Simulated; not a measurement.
## Collinear magnetic orders of La3Ni2O7

Does La3Ni2O7 prefer parallel or opposed moments?

Method: PBEsol with U = 6 eV on Ni d; plane-wave spin-polarised DFT, collinear, default PAW files, self-consistent single point.

## Step 1: The structure

The structure is orthorhombic, space group Cmcm (No. 63). The conventional cell has a = 20.518 Å, b = 5.449 Å, c = 5.393 Å, α = 90.00°, β = 90.00°, γ = 90.00°. Nearest to La lie 12 O at 2.50 to 2.94 Å. La has 9 O at 2.37 to 2.98 Å nearest. Nearest to Ni lie 6 O at 1.91 to 2.23 Å. O has 1 Ni at 2.23 Å and 5 La at 2.37 to 2.98 Å nearest. Nearest to O lie 2 Ni at 1.94 Å and 4 La at 2.63 to 2.67 Å. Nearest to O lie 2 Ni at 1.91 Å and 4 La at 2.51 to 2.88 Å. Farther neighbours and most contacts between anions are not listed.

## Step 2: Order 1, typed as ferro ++++

The density is converged from the given moments; the state reached depends on that start.

All moments start parallel, the simplest order.

input.yaml

```yaml
crystal:
  lattice:
    - [10.259245, -2.72428, 0.0]
    - [10.259245, 2.72428, 0.0]
    - [0.0, 0.0, 5.39283]
  atoms:
    - { symbol: La, position: [0.2466, 0.7534, 0.75] }
    - { symbol: La, position: [0.7534, 0.2466, 0.25] }
    - { symbol: La, position: [0.05896, 0.57876, 0.75] }
    - { symbol: La, position: [0.57876, 0.05896, 0.25] }
    - { symbol: La, position: [0.94104, 0.42124, 0.25] }
    - { symbol: La, position: [0.42124, 0.94104, 0.75] }
    - { symbol: Ni, position: [0.84088, 0.35048, 0.75], spin: 2.0 }
    - { symbol: Ni, position: [0.35048, 0.84088, 0.25], spin: 2.0 }
    - { symbol: Ni, position: [0.15912, 0.64952, 0.25], spin: 2.0 }
    - { symbol: Ni, position: [0.64952, 0.15912, 0.75], spin: 2.0 }
    - { symbol: O, position: [0.9849, 0.4227, 0.75] }
    - { symbol: O, position: [0.4227, 0.9849, 0.25] }
    - { symbol: O, position: [0.0151, 0.5773, 0.25] }
    - { symbol: O, position: [0.5773, 0.0151, 0.75] }
    - { symbol: O, position: [0.08837, 0.08837, 0.5] }
    - { symbol: O, position: [0.91163, 0.91163, 0.0] }
    - { symbol: O, position: [0.91163, 0.91163, 0.5] }
    - { symbol: O, position: [0.08837, 0.08837, 0.0] }
    - { symbol: O, position: [0.60442, 0.60442, 0.0] }
    - { symbol: O, position: [0.39558, 0.39558, 0.5] }
    - { symbol: O, position: [0.39558, 0.39558, 0.0] }
    - { symbol: O, position: [0.60442, 0.60442, 0.5] }
    - { symbol: O, position: [0.7062, 0.2938, 0.75] }
    - { symbol: O, position: [0.2938, 0.7062, 0.25] }
magnetization:
  spin_polarized: true
kpoints:
  mp_grid: { grid: [6, 6, 6] }
hamiltonian:
  xc: pbesol
  hubbard: { sites: [{ species: Ni, l: d, u_eff: 6.0 }] }
scf:
  occupations: { method: fermi_dirac, width: 0.02 }
checkpoint:
  write: ground.run
  compress: false
  write_wavefunctions: false
  write_every: 100000
```

Launch:

```bash
$ dft run input.yaml --threads 32 --pin off --max-ram 143360MiB --backend cuda --events-out ev --progress --plain --runs-dir out
```

Numbers of over 12 decimals in the logs are rounded to 6 here.

Log:

```text
La: projections on atomic orbitals take those of the free atom [Kr 4d10] 4f0 5s2 5p6 5d1 6s2, of charge +0.00 (hamiltonian.pseudopotentials.projection_atoms); the dataset's partial waves leave at most 1.9e-5 of an orbital's norm unspanned inside its sphere
Ni: projections on atomic orbitals take those of the free atom [Ne] 3s2 3p6 3d8 4s2, of charge +0.00 (hamiltonian.pseudopotentials.projection_atoms); the dataset's partial waves leave at most 1.6e-6 of an orbital's norm unspanned inside its sphere
O: projections on atomic orbitals take those of the free atom [He] 2s2 2p4, of charge +0.00 (hamiltonian.pseudopotentials.projection_atoms); the dataset's partial waves leave at most 1.9e-8 of an orbital's norm unspanned inside its sphere
Engine: dft, aarch64-unknown-linux-gnu
Pseudopotentials: kind: paw
Pseudopotential: La, paw, valence charge 11, recommended cutoff 420 eV (normal), La.paw
Pseudopotential: Ni, paw, valence charge 18, recommended cutoff 420 eV (normal), Ni.paw
Pseudopotential: O, paw, valence charge 6, recommended cutoff 420 eV (normal), O.paw
Functional definition: PBEsol
  exchange = pbesol_x
  correlation = pbesol_c
concurrent solve slots: 26 of 32 are kept, ahead of what memory takes: no pass of the eigensolver takes more rounds on 26
[...]
Crystal: 24 atoms, lattice volume = 301.449 Å³
Basis set: ecut = 420 eV, 5865 PW (Γ)
Bands: 139, of which v1, the nominal top of the filled ones, is band 111 counted from 1 (110 counted from 0)
Symmetry: 8 space group operations
Space group: Cmcm (ITA 63), of the structure as read, at distance tolerance 6.7e-5 Å
Magnetic group: BNS 63.457 (UNI 555), of the structure as read, at distance tolerance 6.7e-5 Å
k-points: 52 of 216
Non-local potential: La, projectors of the file, l = 0: 3, l = 1: 2, l = 2: 2, l = 3: 3
Non-local potential: Ni, projectors of the file, l = 0: 3, l = 1: 2, l = 2: 3, l = 3: 1
Non-local potential: O, projectors of the file, l = 0: 2, l = 1: 2, l = 2: 1
PAW form: soft (Blöchl's): semilocal exchange-correlation on the pseudo side does not see the compensation charge
PAW frozen core: La, regenerated for the run's functional, and the local potential with it (the file was generated under x = pbe(κ = 0.804, μ = 0.219515), c = pbe(β = 0.066725))
PAW frozen core: Ni, regenerated for the run's functional, and the local potential with it (the file was generated under x = pbe(κ = 0.804, μ = 0.219515), c = pbe(β = 0.066725))
PAW frozen core: O, regenerated for the run's functional, and the local potential with it (the file was generated under x = pbe(κ = 0.804, μ = 0.219515), c = pbe(β = 0.066725))
PAW one-centre angular grid: La, 590 points (default); XC on 64 Gauss nodes
PAW one-centre angular grid: Ni, 590 points (default); XC on 64 Gauss nodes
PAW one-centre angular grid: O, 110 points (default); XC on 64 Gauss nodes
Initial density: superposition of atomic densities (chi_scale 0.1, normalization cell, long waves kept (reshape's long-wave potential 0.63 eV rms))
Starting moments: Σ|m| = 8 μB on 4 of 24 sites
Initial wavefunctions: pseudopotential atomic-orbital guess
[...]
Functional: x = pbesol(κ = 0.804, μ = 0.123457), c = pbesol(β = 0.046)
SCF iter   1: F=—  HF=-68058.189544 eV  |F-HF|=—  |Δ(HF+E_count)|=         —  Δρ=1.67e-1 (↑6.41e-2 ↓1.67e-1)  dr2=1.17e2  dr2_m=1.60e1  M=1.929 μB ∫|m|=2.535 μB  β_m=0.30  ethr=3.10e-3  ⟨swp⟩=4.8  Hψ=47515  notcnv=0
preconditioner: auto → Kerker (q_TF=auto, 2.593 Å⁻¹)  [metal: Δε(μ)=0.012 eV  Ē_g=9.535 eV  σ=0.020 eV  W_gap=0.15  n_scr=78 (ndim 8)  ℏωp=28.5 eV  f_vac=0.000  D(μ)=8.67/eV (n_scr^D=56)]
spin=Collinear: Kerker preconditioning applied to the charge; magnetization (m = ρ↑ − ρ↓) channel mixes plain (no charge-response kernel on spin).
SCF iter   2: F=—  HF=-68050.681385 eV  |F-HF|=—  |Δ(HF+E_count)|=    7.51e0  Δρ=4.89e-2 (↑3.71e-2 ↓4.89e-2)  dr2=1.46e1  dr2_m=7.51e-1  M=6.140 μB ∫|m|=6.431 μB  β_m=0.30  ethr=3.10e-3  ⟨swp⟩=4.0  Hψ=32538  notcnv=0  defer=2106
[...]
SCF iter  12: F=—  HF=-68055.436102 eV  |F-HF|=—  |Δ(HF+E_count)|=   2.79e-2  Δρ=5.35e-4 (↑3.67e-4 ↓5.35e-4)  dr2=1.14e-3  dr2_m=3.92e-4  M=6.000 μB ∫|m|=6.564 μB  β_m=0.30  ethr=5.43e-6  ⟨swp⟩=3.2  Hψ=21386  notcnv=0  defer=2135
Mixer restart at iter 12: flushing history
spin-set hold released at iteration 12 (site moments contracting): the magnetisation degrees of freedom join the quasi-Newton model from the next iteration; the mixer history was flushed
SCF iter  13: F=—  HF=-68055.452567 eV  |F-HF|=—  |Δ(HF+E_count)|=   1.65e-2  Δρ=9.95e-4 (↑3.14e-4 ↓9.95e-4)  dr2=2.44e-3  dr2_m=1.01e-3  M=6.000 μB ∫|m|=6.589 μB  β_m=0.58  ethr=5.14e-7  ⟨swp⟩=3.1  Hψ=20022  notcnv=0  defer=2135
SCF iter  14: F=—  HF=-68055.476721 eV  |F-HF|=—  |Δ(HF+E_count)|=   2.42e-2  Δρ=1.27e-3 (↑1.27e-3 ↓4.67e-4)  dr2=3.67e-3  dr2_m=8.01e-4  M=6.000 μB ∫|m|=6.658 μB  β_m=0.59  ethr=5.14e-7  ⟨swp⟩=4.3  Hψ=30149  notcnv=0  defer=2142
Mixer restart at iter 14: flushing history
SCF iter  15: F=—  HF=-68046.374146 eV  |F-HF|=—  |Δ(HF+E_count)|=         —  Δρ=2.39e-3 (↑3.63e-4 ↓2.39e-3)  dr2=1.20e-2  dr2_m=4.43e-3  M=6.000 μB ∫|m|=6.659 μB  β_m=1.00  ethr=5.14e-7  ⟨swp⟩=4.2  Hψ=42415  notcnv=0  defer=2157
[...]
SCF iter  16: F=—  HF=-68055.480498 eV  |F-HF|=—  |Δ(HF+E_count)|=    9.11e0  Δρ=2.96e-3 (↑1.44e-3 ↓2.96e-3)  dr2=3.10e-2  dr2_m=2.49e-3  M=6.000 μB ∫|m|=6.644 μB  β_m=0.59  ethr=2.25e-5  ⟨swp⟩=5.1  Hψ=30771  notcnv=0  defer=2167
SCF iter  17: F=—  HF=-68055.477391 eV  |F-HF|=—  |Δ(HF+E_count)|=   3.11e-3  Δρ=1.43e-3 (↑1.43e-3 ↓1.13e-3)  dr2=8.67e-3  dr2_m=6.89e-4  M=6.000 μB ∫|m|=6.672 μB  β_m=0.52  ethr=1.40e-5  ⟨swp⟩=3.9  Hψ=29206  notcnv=0  defer=2149
SCF iter  18: F=—  HF=-68055.475297 eV  |F-HF|=—  |Δ(HF+E_count)|=   2.09e-3  Δρ=6.76e-4 (↑2.12e-4 ↓6.76e-4)  dr2=5.44e-4  dr2_m=3.71e-4  M=6.000 μB ∫|m|=6.667 μB  β_m=0.65  ethr=3.91e-6  ⟨swp⟩=3.3  Hψ=25485  notcnv=0  defer=2144
SCF iter  19: F=—  HF=-68055.476312 eV  |F-HF|=—  |Δ(HF+E_count)|=   1.02e-3  Δρ=3.87e-4 (↑1.36e-4 ↓3.87e-4)  dr2=3.86e-4  dr2_m=7.71e-5  M=6.000 μB ∫|m|=6.677 μB  β_m=0.70  ethr=2.45e-7  ⟨swp⟩=2.5  Hψ=24861  notcnv=0  defer=2142
[...]
SCF iter  29: F=—  HF=-68055.477944 eV  |F-HF|=—  |Δ(HF+E_count)|=   2.65e-7  Δρ=1.05e-5 (↑5.78e-6 ↓1.05e-5)  dr2=4.41e-7  dr2_m=5.42e-8  M=6.000 μB ∫|m|=6.683 μB  β_m=0.88  ethr=6.51e-10  ⟨swp⟩=2.1  Hψ=24756  notcnv=0  defer=2124
SCF iter  30: F=—  HF=-68055.477944 eV  |F-HF|=—  |Δ(HF+E_count)|=   1.85e-7  Δρ=5.91e-6 (↑3.93e-6 ↓5.91e-6)  dr2=2.64e-7  dr2_m=1.63e-8  M=6.000 μB ∫|m|=6.683 μB  β_m=0.75  ethr=1.99e-10  ⟨swp⟩=2.1  Hψ=23913  notcnv=0  defer=2124
SCF iter  31: F=-68055.477944 eV  HF=-68055.477944 eV  |F-HF|=2.68e-8  |Δ(HF+E_count)|=   4.36e-8  Δρ=1.96e-6 (↑8.57e-7 ↓1.96e-6)  dr2=3.71e-8  dr2_m=2.23e-9  M=6.000 μB ∫|m|=6.683 μB  ethr=4.50e-11  ⟨swp⟩=2.5  Hψ=38219  notcnv=0
SCF 1 converged in 31 iterations: F = -68055.477944 eV  dr2 = 3.71e-8
  greatest PAW one-centre occupation: 1.002 electrons in one spin orbital (limit 2), on the Ni atom at site 9 (counted from 0), in its partial waves of l = 1
SCF converged after 31 iterations
Magnetization: 6.0000 μB (114.0000 up, 108.0000 down)
Absolute magnetization: 6.6886 μB (∫|ρ↑−ρ↓|, with the PAW one-centre terms)
Spin contamination: 0.4424 ħ² per cell (⟨S²⟩ above its minimum at these occupations)
Per-site moments (μB) at R_I (Å): [(0.000825099, 1.0329652476), (0.000825099, 1.0329652476), (0.00393734, 0.978204), (0.00393734, 0.978204), (0.00393734, 0.978204), (0.00393734, 0.978204), (1.440723, 0.786425), (1.440723, 0.786425), (1.440723, 0.786425), (1.440723, 0.786425), (0.027550, 0.918665), (0.027550, 0.918665), (0.027550, 0.918665), (0.027550, 0.918665), (-0.026871, 0.800666), (-0.026871, 0.80 [...]
Free energy (F): -68055.477944 eV
Harris-Foulkes:  -68055.477944 eV  (|F-HF|=2.68e-8)
Internal energy: -68055.475213 eV  (E = F + TS)
E sigma→0 (E₀):  -68055.476579 eV
Entropy (-TS):   -0.002731 eV (-0.114 meV/atom)
Fermi energy:    12.621092 eV
--- Per-component energies (eV) ---
  E_band       = -1349.345402
  E_kinetic    = 4701.024560
  E_local      = -27385.948686  (includes V_loc(G=0)·N_el)
  E_nonlocal   = 3815.755006
  E_hartree    = 11598.648635
  E_xc         = -2189.339834
  E_vxc        = -2631.795430  (∫ρ·V_xc dr)
  E_hubbard    = 5.750214  (on-site DFT+U / exact-exchange correction)
  E_vhub       = -87.220944  (the Hubbard potential's part of the band-sum identity)
  E_paw        = -40474.543777  (= ΣΔE_a)
  E_vpaw       = -2958.472194  (= ΣTr[D̂ρ^β])
  E_aug_tail   = 0.035018  (compensation charges beyond the density's cutoff)
  E_ewald      = -18129.156592
  E_core_change = 2.300243  (= ΣΔE_core)
  E_smearing   = -0.002731  (= −TS)
  E_closure    = 0.000000  (closes the sum)
  Σ components = -68055.477944   (vs F -68055.477944, Δ=0.00e0)
Occupation matrices written to <dir>
```

It took 9.7 s on 1 × NVIDIA GB200 with 32 threads of Arm Neoverse V2, shared host; peak memory 3.3 GiB; 2.3 min of CPU time.

The column dr2 measures how far the density is from self-consistency, as an energy; F and HF (Harris–Foulkes) agree once it is small.

Site moment by atom:

```
atom  site moment (μB)
 La1              0.00
 La2              0.00
 La3              0.00
 La4              0.00
 La5              0.00
 La6              0.00
 Ni7              1.44
 Ni8              1.44
 Ni9              1.44
Ni10              1.44
 O11              0.03
 O12              0.03
 O13              0.03
 O14              0.03
 O15             -0.03
 O16             -0.03
 O17             -0.03
 O18             -0.03
 O19             -0.03
 O20             -0.03
 O21             -0.03
 O22             -0.03
 O23              0.00
 O24              0.00
```

The run ends ferromagnetic, with moments up to 1.44 μB.

## Step 3: Start 2: antiferro +−+−

Opposed moments come next; the k mesh has the same density, so that energies compare.

The shells start from the occupation matrices of the lowest run so far, in the hope that the orders share one orbital state.

input.yaml: that of step 2 with these lines changed.

```diff
@@ -13,5 +13,5 @@
     - { symbol: Ni, position: [0.84088, 0.35048, 0.75], spin: 2.0 }
-    - { symbol: Ni, position: [0.35048, 0.84088, 0.25], spin: 2.0 }
+    - { symbol: Ni, position: [0.35048, 0.84088, 0.25], spin: -2.0 }
     - { symbol: Ni, position: [0.15912, 0.64952, 0.25], spin: 2.0 }
-    - { symbol: Ni, position: [0.64952, 0.15912, 0.75], spin: 2.0 }
+    - { symbol: Ni, position: [0.64952, 0.15912, 0.75], spin: -2.0 }
     - { symbol: O, position: [0.9849, 0.4227, 0.75] }
@@ -36,5 +36,68 @@
   xc: pbesol
-  hubbard: { sites: [{ species: Ni, l: d, u_eff: 6.0 }] }
+  hubbard:
+    occupation_matrices:
+      a6_more:
+        matrix:
+          - [0.9878, 0.0, 0.0, 0.0132, -0.0045]
+          - [0.0, 0.9921, -0.0142, 0.0, 0.0]
+          - [0.0, -0.0142, 0.9068, 0.0, 0.0]
+          - [0.0132, 0.0, 0.0, 0.9723, 0.0072]
+          - [-0.0045, 0.0, 0.0, 0.0072, 0.9925]
+      a6_less:
+        matrix:
+          - [0.7942, 0.0, 0.0, 0.3443, -0.0606]
+          - [0.0, 0.9853, -0.0692, 0.0, 0.0]
+          - [0.0, -0.0692, 0.2246, 0.0, 0.0]
+          - [0.3443, 0.0, 0.0, 0.3973, 0.1041]
+          - [-0.0606, 0.0, 0.0, 0.1041, 0.9739]
+      a7_more:
+        matrix:
+          - [0.9878, 0.0, 0.0, 0.0132, 0.0045]
+          - [0.0, 0.9921, 0.0142, 0.0, 0.0]
+          - [0.0, 0.0142, 0.9068, 0.0, 0.0]
+          - [0.0132, 0.0, 0.0, 0.9723, -0.0072]
+          - [0.0045, 0.0, 0.0, -0.0072, 0.9925]
+      a7_less:
+        matrix:
+          - [0.7942, 0.0, 0.0, 0.3443, 0.0606]
+          - [0.0, 0.9853, 0.0692, 0.0, 0.0]
+          - [0.0, 0.0692, 0.2246, 0.0, 0.0]
+          - [0.3443, 0.0, 0.0, 0.3973, -0.1041]
+          - [0.0606, 0.0, 0.0, -0.1041, 0.9739]
+      a8_more:
+        matrix:
+          - [0.9878, 0.0, 0.0, 0.0132, -0.0045]
+          - [0.0, 0.9921, -0.0142, 0.0, 0.0]
+          - [0.0, -0.0142, 0.9068, 0.0, 0.0]
+          - [0.0132, 0.0, 0.0, 0.9723, 0.0072]
+          - [-0.0045, 0.0, 0.0, 0.0072, 0.9925]
+      a8_less:
+        matrix:
+          - [0.7942, 0.0, 0.0, 0.3443, -0.0606]
+          - [0.0, 0.9853, -0.0692, 0.0, 0.0]
+          - [0.0, -0.0692, 0.2246, 0.0, 0.0]
+          - [0.3443, 0.0, 0.0, 0.3973, 0.1041]
+          - [-0.0606, 0.0, 0.0, 0.1041, 0.9739]
+      a9_more:
+        matrix:
+          - [0.9878, 0.0, 0.0, 0.0132, 0.0045]
+          - [0.0, 0.9921, 0.0142, 0.0, 0.0]
+          - [0.0, 0.0142, 0.9068, 0.0, 0.0]
+          - [0.0132, 0.0, 0.0, 0.9723, -0.0072]
+          - [0.0045, 0.0, 0.0, -0.0072, 0.9925]
+      a9_less:
+        matrix:
+          - [0.7942, 0.0, 0.0, 0.3443, 0.0606]
+          - [0.0, 0.9853, 0.0692, 0.0, 0.0]
+          - [0.0, 0.0692, 0.2246, 0.0, 0.0]
+          - [0.3443, 0.0, 0.0, 0.3973, -0.1041]
+          - [0.0606, 0.0, 0.0, -0.1041, 0.9739]
+    sites:
+      - { site: 6, l: d, u_eff: 6.0, starting_ns: [{ spin: up, occupation_matrix: a6_more }, { spin: down, occupation_matrix: a6_less }] }
+      - { site: 7, l: d, u_eff: 6.0, starting_ns: [{ spin: up, occupation_matrix: a7_less }, { spin: down, occupation_matrix: a7_more }] }
+      - { site: 8, l: d, u_eff: 6.0, starting_ns: [{ spin: up, occupation_matrix: a8_more }, { spin: down, occupation_matrix: a8_less }] }
+      - { site: 9, l: d, u_eff: 6.0, starting_ns: [{ spin: up, occupation_matrix: a9_less }, { spin: down, occupation_matrix: a9_more }] }
 scf:
   occupations: { method: fermi_dirac, width: 0.02 }
+  lower_state_search: "off"
 checkpoint:
```

Log:

```text
[...]
Crystal: 24 atoms, lattice volume = 301.449 Å³
Basis set: ecut = 420 eV, 5865 PW (Γ)
Bands: 139, of which v1, the nominal top of the filled ones, is band 111 counted from 1 (110 counted from 0)
Symmetry: 4 space group operations
[...]
k-points: 80 of 216
[...]
Starting moments: Σ|m| = 8 μB on 4 of 24 sites
Starting magnetic order: altermagnet, d-wave, planar spin-momentum locking; spin-degenerate planes through Γ normal to [1 -1 0], [1 1 0] of the run's lattice
[...]
SCF iter   1: F=—  HF=-68060.913076 eV  |F-HF|=—  |Δ(HF+E_count)|=         —  Δρ=8.13e-2 (↑8.13e-2 ↓8.13e-2)  dr2=6.21e1  dr2_m=3.93e0  M=-0.000 μB ∫|m|=5.225 μB  β_m=0.30  ethr=3.10e-3  ⟨swp⟩=4.8  Hψ=71337  notcnv=0  defer=6
[...]
SCF iter   2: F=—  HF=-68054.892377 eV  |F-HF|=—  |Δ(HF+E_count)|=    6.02e0  Δρ=3.26e-2 (↑3.26e-2 ↓3.26e-2)  dr2=7.91e0  dr2_m=9.54e-1  M=0.000 μB ∫|m|=6.100 μB  β_m=0.30  ethr=3.10e-3  ⟨swp⟩=4.1  Hψ=46197  notcnv=0  defer=3276
[...]
spin=Collinear: Resta preconditioning applied to the charge; magnetization (m = ρ↑ − ρ↓) channel mixes plain (no charge-response kernel on spin).
SCF iter   3: F=—  HF=-68054.553210 eV  |F-HF|=—  |Δ(HF+E_count)|=   3.39e-1  Δρ=2.14e-2 (↑2.14e-2 ↓2.14e-2)  dr2=3.50e0  dr2_m=4.74e-1  M=0.000 μB ∫|m|=6.073 μB  β_m=0.30  ethr=3.10e-3  ⟨swp⟩=4.0  Hψ=36054  notcnv=0  defer=3432
[...]
SCF iter  10: F=—  HF=-68054.593848 eV  |F-HF|=—  |Δ(HF+E_count)|=   5.45e-3  Δρ=4.64e-4 (↑4.63e-4 ↓4.64e-4)  dr2=5.25e-5  dr2_m=5.69e-4  M=0.000 μB ∫|m|=6.170 μB  β_m=0.30  ethr=1.93e-7  ⟨swp⟩=3.0  Hψ=38056  notcnv=0  defer=3535
[...]
SCF iter  15: F=—  HF=-68054.601417 eV  |F-HF|=—  |Δ(HF+E_count)|=   7.45e-5  Δρ=5.91e-5 (↑5.86e-5 ↓5.91e-5)  dr2=7.80e-6  dr2_m=4.09e-6  M=-0.000 μB ∫|m|=6.144 μB  β_m=0.87  ethr=4.15e-9  ⟨swp⟩=3.0  Hψ=45607  notcnv=0  defer=3529
[...]
SCF iter  18: F=—  HF=-68054.601547 eV  |F-HF|=—  |Δ(HF+E_count)|=   9.16e-7  Δρ=2.25e-5 (↑2.25e-5 ↓1.76e-5)  dr2=3.01e-6  dr2_m=1.26e-7  M=0.000 μB ∫|m|=6.145 μB  β_m=0.59  ethr=1.01e-9  ⟨swp⟩=3.0  Hψ=43992  notcnv=0  defer=3529
[...]
SCF iter  20: F=-68054.601547 eV  HF=-68054.601547 eV  |F-HF|=2.86e-8  |Δ(HF+E_count)|=   9.67e-8  Δρ=3.58e-6 (↑3.58e-6 ↓3.45e-6)  dr2=6.06e-8  dr2_m=6.28e-9  M=0.000 μB ∫|m|=6.145 μB  ethr=4.50e-11  ⟨swp⟩=3.5  Hψ=58316  notcnv=0
SCF 1 converged in 20 iterations: F = -68054.601547 eV  dr2 = 6.06e-8
[...]
SCF converged after 20 iterations
Magnetization: 0.0000 μB (111.0000 up, 111.0000 down)
Absolute magnetization: 6.1462 μB (∫|ρ↑−ρ↓|, with the PAW one-centre terms)
[...]
Per-site moments (μB) at R_I (Å): [(6.142810559987226e-9, 1.0329652476), (6.142810598198106e-9, 1.0329652476), (0.00322895, 0.978204), (-0.00322889, 0.978204), (0.00322895, 0.978204), (-0.00322889, 0.978204), (1.321593, 0.786425), (-1.321593, 0.786425), (1.321593, 0.786425), (-1.321593, 0.786425), (0.041695, 0.918665), (-0.041695, 0.918665), (0.041695, 0.918665), (-0.041695, 0.918665), (7.003974917807672e-7, 0.800666), (7.003974919340334e-7 [...]
Free energy (F): -68054.601547 eV
[...]
Internal energy: -68054.597389 eV  (E = F + TS)
E sigma→0 (E₀):  -68054.599468 eV
Entropy (-TS):   -0.004158 eV (-0.173 meV/atom)
Fermi energy:    12.155439 eV
[...]
--- Specified on-site occupations, and those of the state reported ---
  electrons in the specified blocks: 32.9072 specified, 33.1437 found
  site 6 (l=d) ↓: largest change of an orbital's occupation 0.0653; electrons 3.3753 specified, 3.4674 found; spectral distance 0.0713
[...]
site 9 (l=d) ↑: largest change of an orbital's occupation 0.0653; electrons 3.3753 specified, 3.4674 found; spectral distance 0.0713
[...]
Occupation matrices written to <dir>
```

Run time: 6.9 s. Hardware: 1 × NVIDIA GB200 with 32 threads; peak memory 2.7 GiB; 91 s of CPU time.

Site moment by atom:

```
atom  site moment (μB)
 La1              0.00
 La2              0.00
 La3              0.00
 La4              0.00
 La5              0.00
 La6              0.00
 Ni7              1.32
 Ni8             -1.32
 Ni9              1.32
Ni10             -1.32
 O11              0.04
 O12             -0.04
 O13              0.04
 O14             -0.04
 O15              0.00
 O16              0.00
 O17              0.00
 O18              0.00
 O19              0.00
 O20              0.00
 O21              0.00
 O22              0.00
 O23              0.00
 O24              0.00
```

The run ends antiferromagnetic, with moments up to 1.32 μB, 36.5 meV an atom above the first run in free energy.

(Part 1 of 2 ends here.)

[Logs and program files are shortened in this print: banners, set-up blocks, solver, clock and traceback lines can be left out without a mark of their own.]

[Logs are printed without paths, hosts, clocks, repeated set-up lines and the standing remarks that a program may print on its own settings, such as how far it seeks lower states.]

[Hosts, paths, dates, database ids (printed as entryN), source tags and the programs' standing remarks are cut or masked in the printed files.]

[Where a cell is said to come from a database of computed structures, the database is the Materials Project.]
